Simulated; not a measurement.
# CaS (Fm-3m): H_S, q = +1, part 2 of 2

How does the lattice of CaS (Fm-3m) respond to H_S at charge +1, and which states lie at the filling edge? The model is a cell of 64 host atoms with 1 S taken out and 1 H put in.

Plane-wave PAW DFT, LDA; relaxation and single points of a defect supercell at fixed charge in a uniform background.

So far: The structure; Geometry, LDA.

### Step 3. Levels and charges at this geometry

Level of this step: plane-wave PAW DFT, LDA; single point of a charged defect supercell on the structure relaxed with LDA.

This run also reports how far each state near the gap is spread.

Contents of qp1.point/input.yaml:

```yaml
crystal:
  checkpoint: "../qp1.relax_smeared.run"
  host: checkpoint
total_charge: 1
basis:
  ecutwfc: 420
  xc_grid: 2
hamiltonian:
  xc: lda
kpoints:
  mp_grid: { grid: [1, 1, 1] }
scf:
  occupations: { method: fermi_dirac, width: 0.01 }
  max_iter: 60
output:
  forces: true
  eigenvalues: true
  charged_corrections:
    epsilon: 5.32
    static_epsilon: 11.01
    defect_position: [0.25, 0.5, 0.5]
  eigenstates: { localisation: true }
  populations: true
  band_densities: [{ bands: [v1, v1] }, { bands: [c1, c1] }]
  write_density: true
  write_potential: true
  volumetric_format: npy
checkpoint:
  write: "../qp1.point.run"
  compress: false
  write_wavefunctions: false
  write_every: 100000
```

Run with:

```console
$ dft run input.yaml --threads 4 --pin off --max-ram 7536MiB --backend cpu --events-out ev --progress --plain --runs-dir out
```

Numbers of over 12 decimals in the logs are rounded to 6 here.

The program printed:

```text
[...]
crystal.checkpoint: the structure is that of <dir>, a `relax` run, at its step 5: its result, under lda at a charge of 1 e; 64 atoms read, 0 with a starting moment; no density is read with it (checkpoint.read); crystal.structure_sha256 for this input is
[...]
Crystal: 64 atoms, lattice volume = 1378.099 Å³
Basis set: ecut = 420 eV, 26961 PW (Γ), exchange–correlation on 150×150×150 points (8 copies of the dense FFT grid, shifted against one another)
Bands: 317, of which v1, the nominal top of the filled ones, is band 253 counted from 1 (252 counted from 0)
Symmetry: 1 space group operations
[...]
k-points: 1
[...]
SCF iter   1: F=—  HF=-83842.583060 eV  |F-HF|=—  |Δ(HF+E_count)|=         —  Δρ=5.30e-3  dr2=3.34e-1  ethr=1.77e-3  ⟨swp⟩=7.0  Hψ=1315  notcnv=0  defer=37
[...]
SCF iter   7: F=-83842.497368 eV  HF=-83842.497368 eV  |F-HF|=3.62e-9  |Δ(HF+E_count)|=   1.84e-7  Δρ=1.17e-6  dr2=2.10e-8  ethr=1.98e-11  ⟨swp⟩=27.0  Hψ=3026  notcnv=0
SCF 1 converged in 7 iterations: F = -83842.497368 eV  dr2 = 2.10e-8
[...]
SCF converged after 7 iterations
Free energy (F): -83842.497368 eV
[...]
Internal energy: -83842.497368 eV  (E = F + TS)
E sigma→0 (E₀):  -83842.497368 eV
Fermi energy:    7.367508 eV
[...]
--- Forces (eV/Å), atoms counted from 1 ---
  atom   1  Ca    -0.00008588    -0.00002377     0.00038245
  atom   2  Ca     0.00078434     0.00004930     0.00059750
  [... 9 atoms left out ...]
  atom  12  Ca     0.00089478     0.00431754    -0.00083763
  [... 6 atoms left out ...]
  atom  19  Ca    -0.00032551    -0.00204680     0.00251108
  [... 5 atoms left out ...]
  atom  25  Ca     0.00008671    -0.00269028    -0.00098965
  [... 1 atom left out ...]
  atom  27  Ca    -0.00089966    -0.00211867     0.00443111
  atom  28  Ca    -0.00006862     0.00666198    -0.00080842
  atom  29  S      0.00120640     0.00054062    -0.00053400
  atom  30  S      0.00095127     0.00037097     0.00039682
  atom  31  H      0.00011619     0.00145779     0.00112423
  atom  32  S     -0.00035978    -0.00148215    -0.00179188
  [... 24 atoms left out ...]
  atom  57  Ca     0.00170899    -0.00229413    -0.00123215
  [... 7 atoms left out ...]
  max |Σ_I F_I| component: 6.05e-7 eV/Å
--- Charged-cell corrections in eV (Makov–Payne, q = +1.000 e, ε = 5.320 of the electrons, 11.010 with the ions) ---
[...]
E_corr1          = +0.345055  (monopole, q²α_M/2εL)
  F Makov-Payne    = n/a  (the rows are of the electrons' constant alone; dft place-levels tells what screens the charge)
[...]
--- Band table (eV) ---
[...]
--- Löwdin populations: 64 sites ---
  site symbol       q [e]
     0     Ca      8.4287
     1     Ca      8.4294
  [... 9 atoms left out ...]
    11     Ca      8.4426
  [... 6 atoms left out ...]
    18     Ca      8.4427
  [... 5 atoms left out ...]
    24     Ca      8.4427
  [... 1 atom left out ...]
    26     Ca      8.4429
    27     Ca      8.4430
    28      S      7.2749
    29      S      7.2749
    30      H      1.5687
    31      S      7.2749
  [... 24 atoms left out ...]
    56     Ca      8.4428
  [... 7 atoms left out ...]
  spilling = 0.018216 (of n_electrons = 506.000000)
--- Band densities, each state counted as filled ---
  window                                       electrons  max residual (eV)  cut levels
  bands: [v1, v1]                               2.000000             3.4e-9           1
  bands: [c1, c1]                               2.000000             2.3e-4           1
```

It took 5.5 s on 4 threads of AMD EPYC 9R45, shared host; peak memory 1.5 GiB.

From eigenstates.tsv, first k-point; energies on the run's zero. The participation number counts the atoms that a state is spread over, of 64; bands count from 0.

```tsv
spin	band	energy (eV)	occupation	participation	largest share on	share
both	247	5.848	2.00	26.3	S37	0.05
both	248	5.848	2.00	28.4	S45	0.05
both	249	5.848	2.00	26.3	S5	0.05
both	250	6.357	2.00	34.2	S39	0.04
both	251	6.357	2.00	34.5	S39	0.04
both	252	6.357	2.00	34.4	S39	0.04
both	253	8.378	0.00	59.0	Ca59	0.02
both	254	8.378	0.00	59.0	Ca44	0.02
both	255	8.378	0.00	59.0	Ca11	0.02
both	256	9.167	0.00	40.7	Ca10	0.04
both	257	9.167	0.00	40.7	Ca18	0.04
```

Under LDA at the zone centre alone, the highest filled state is spread over 34 of 64 atoms, and the lowest empty one, 2.02 eV above it, is spread over 59 of 64 atoms.

Löwdin populations of the atoms near the centre, and their excess over far atoms of the same element, which can also hold differences between inequivalent host sites (the log counts sites from 0):

```tsv
atom	distance from the centre (Å)	electrons	excess
H31	0.01	1.569	-
Ca28	2.83	8.443	0.015
Ca25	2.84	8.443	0.014
Ca27	2.84	8.443	0.015
Ca19	2.84	8.443	0.014
Ca57	2.84	8.443	0.015
Ca12	2.85	8.443	0.014
S30	3.89	7.275	0.002
```

Smooth density of the highest filled band in the ac plane at fractional y = 0.500, through the centre, with atoms of Ca and S and H within 0.45 Å of it.

Ten even steps from '0' (0.02 × 1e-3 Å⁻³) to '9' (6.95 × 1e-3 Å⁻³), each cell a mean:
```
0000258438520000000138969831000
0000023333200000000014787420000
0000001111000000000001222100000
3320000000000133210000000000012
8852000110001588641000000000146
1873100000003781473100000001375
4763100000012674884100000001488
7531000000001357752000000000247
2211000000001122210000010000012
0000000000000000000001354200000
0000000000000000000014798410000
0000000000000000010014413421010
0000000000000000000014666410000
0000000000000000000013686310000
1100000000000011000001222100000
4321000000001234421000000000124
7742100000002477973100000001369
0673100000013670584100000001486
6972000110002696663100000000256
6631000010001367521000000000124
2110000000000112100000010000001
0000011221100000000012444210000
0000135445310000000026999620000
0000269329720000000149717941000
```
Columns run along a (11.1 Å), rows up along c (11.1 Å). Atoms in or near the plane, at fractional coordinates: Ca at (0.00, 0.00), Ca at (0.25, 0.24), S at (0.00, 0.25), S at (0.25, 0.00), Ca at (0.00, 0.50), Ca at (0.25, 0.75), S at (0.00, 0.75), H at (0.25, 0.50), Ca at (0.50, 0.00), Ca at (0.75, 0.25), S at (0.50, 0.25), S at (0.75, 0.00), Ca at (0.51, 0.50), Ca at (0.75, 0.75) and more.

Smooth density of the lowest empty band in the ac plane at fractional y = 0.500, through the centre, with atoms of Ca and S and H within 0.45 Å of it.

Ten steps, logarithmic in the rise over the least value, from '_' (0.00 × 1e-3 Å⁻³) to '@' (5.20 × 1e-3 Å⁻³), each cell a mean:
```
@@@@##++====++==--++====++##@@@@@@%%**++======--======++**%%@@
**%%%%##****++----++****####%%**##%%####****++::==****####%%##
::++######****--::++**######**::==**######**==..==**######**==
..++****######++==######****++..--****######**--**######****==
::++++++**##%%%%%%%%##**++++++::==++++**##%%@@%%@@%%##**++++==
----::::::==%%@@@@%%==::::::--------::::--##@@@@@@##--::::----
--========**@@@@@@@@##++======--========++%%@@@@@@%%++========
..++******####****####******++::==++****##%%%%**##%%##****++==
..++********++::::++********++..--****######++::++**####****--
--******++==--....--==++******--==######****==..==****######++
%%%%##++==--..____..--==++##%%%%%%%%##****++++::++++****##%%%%
@@%%++::..____________..::++%%@@@@%%++--::----------::--==##@@
@@@@##==::..________..::==**@@@@@@%%**++======--======++**%%@@
**%%##**++==::____::--++**##%%****%%####****++::==******##%%**
::++****++++==....--++++****++::==**######**==..==**######**==
..==**********----**********++..--++**######**--**######****--
::++++++**##%%%%##%%##**++++++::==++++**##%%@@%%@@%%##**++++==
----::::--++%%@@@@%%++--::::------::::::--##@@@@@@##==::::::--
--========**%%@@@@%%**========--========++%%@@@@@@%%++========
..++******##%%####%%##******++..==++****##%%%%**%%%%##******==
..++**######**==--**######**++..--**########++::++########**==
--**######**++--::++**######**--++########**==..==**########++
%%@@%%******++----++******%%@@%%%%%%##******++::++++****##%%%%
@@@@**--::::--------::::--**@@@@@@%%==--::----------::--==##@@
```
Columns run along a (11.1 Å), rows up along c (11.1 Å). Atoms in or near the plane, at fractional coordinates: Ca at (0.00, 0.00), Ca at (0.25, 0.24), S at (0.00, 0.25), S at (0.25, 0.00), Ca at (0.00, 0.50), Ca at (0.25, 0.75), S at (0.00, 0.75), H at (0.25, 0.50), Ca at (0.50, 0.00), Ca at (0.75, 0.25), S at (0.50, 0.25), S at (0.75, 0.00), Ca at (0.51, 0.50), Ca at (0.75, 0.75) and more.

Valence density in the ac plane at fractional y = 0.500, through the centre, with atoms of Ca and S and H within 0.45 Å of it. It is the smooth field of the valence electrons, not physical close to the nuclei.

Ten even steps from '0' (0.0 e/Å³) to '9' (6.3 e/Å³), each cell a mean:
```
8410001111000147730001111100026
2100000110000012100000111000001
0000000000000000000000000000000
0000000000000000000000000000000
1100002442000011110000343100001
0110014995100110110002797200011
1110003663000111110001575100011
1100000110000011100000111000001
0000000000000000000000000000000
0000000000000000000000000000000
4200000000000014310000111100013
9510000110000159941001101100048
7410000000000037730001111100037
1000000000000001100000111000001
0000000000000000000000000000000
0000000000000000000000000000000
1100001331000011110000243000011
0110004894100110110002797200011
1110004884000111110001586200011
1100001221000001100000121000001
0000000000000000000000000000000
0000000000000000000000000000000
4200001111000024310000111100013
9610011001100159830001101100038
```
Columns run along a (11.1 Å), rows up along c (11.1 Å). Atoms in or near the plane, at fractional coordinates: Ca at (0.00, 0.00), Ca at (0.25, 0.24), S at (0.00, 0.25), S at (0.25, 0.00), Ca at (0.00, 0.50), Ca at (0.25, 0.75), S at (0.00, 0.75), H at (0.25, 0.50), Ca at (0.50, 0.00), Ca at (0.75, 0.25), S at (0.50, 0.25), S at (0.75, 0.00), Ca at (0.51, 0.50), Ca at (0.75, 0.75) and more.

From the caveats of place-levels on the LDA run of this state at the zone centre alone, each cut to its opening words:

- charge +1: it parts from the run at its places by a charge that spreads by about 4.9 Å along one vector (1.9 Å or more is wide), by its potential at epsilon 5.32, taken [...]
- charge +1: its only k-point is the zone centre, where a defect's energies can be off by tenths of an eV or more

### Step 4. Outcome

| Item | Value |
| --- | --- |
| charge | +1 |
| total moment | none, the run has no spin polarisation |
| energy gained in the first finished relaxation of this state as set up | 0.63 eV, from the randomly displaced start |
| largest displacement from the ideal sites | 0.06 Å |
| neighbours of H31 | Ca 2.83, Ca 2.84, Ca 2.84, Ca 2.84, Ca 2.84, Ca 2.85 Å |
| move of H31 off its site | 0.00 Å |
| highest filled state at the first k-point | spread over 34 of 64 atoms |
| lowest empty state at the first k-point | 2.02 eV above it, spread over 59 of 64 atoms |

In words: At charge +1 the cell relaxes by 0.63 eV from its start (a figure that depends in part on that start) in its first finished relaxation; after the last one (LDA) atoms stand up to 0.06 Å from the ideal sites; at the first k-point the highest filled state is spread over 34 of 64 atoms and the lowest empty one lies 2.02 eV above it. place-levels (LDA) holds charge +1 at 0 μB. The energy fell by 0.632 eV from the randomly displaced start; against the sites as typed, Ca12 ends farthest off, by 0.06 Å, once the mean shift is taken out. Against a neutral run at the same places, place-levels reads the difference in charge as wide (4.87 Å where it is widest against the cell, wide from 1.93 Å); the carrier so read can be that of either run. Limits: sampling at the zone centre alone can move energies of charged and open-shell states by tenths of an eV or more in cells of this size; LDA makes the gap too small and tends to spread out bound carriers.

[Logs are printed without paths, hosts, clocks, repeated set-up lines and the standing remarks that a program may print on its own settings, such as how far it seeks lower states.]

[Hosts, paths, dates, database ids (printed as entryN), source tags and the programs' standing remarks are cut or masked in the printed files.]

[A defect's name tells the site on which it was built; relaxed atoms can leave that site.]

[For some hosts the program warned that the k-mesh of the response run may be too coarse for force constants and the static dielectric constant; such warnings are not shown here.]
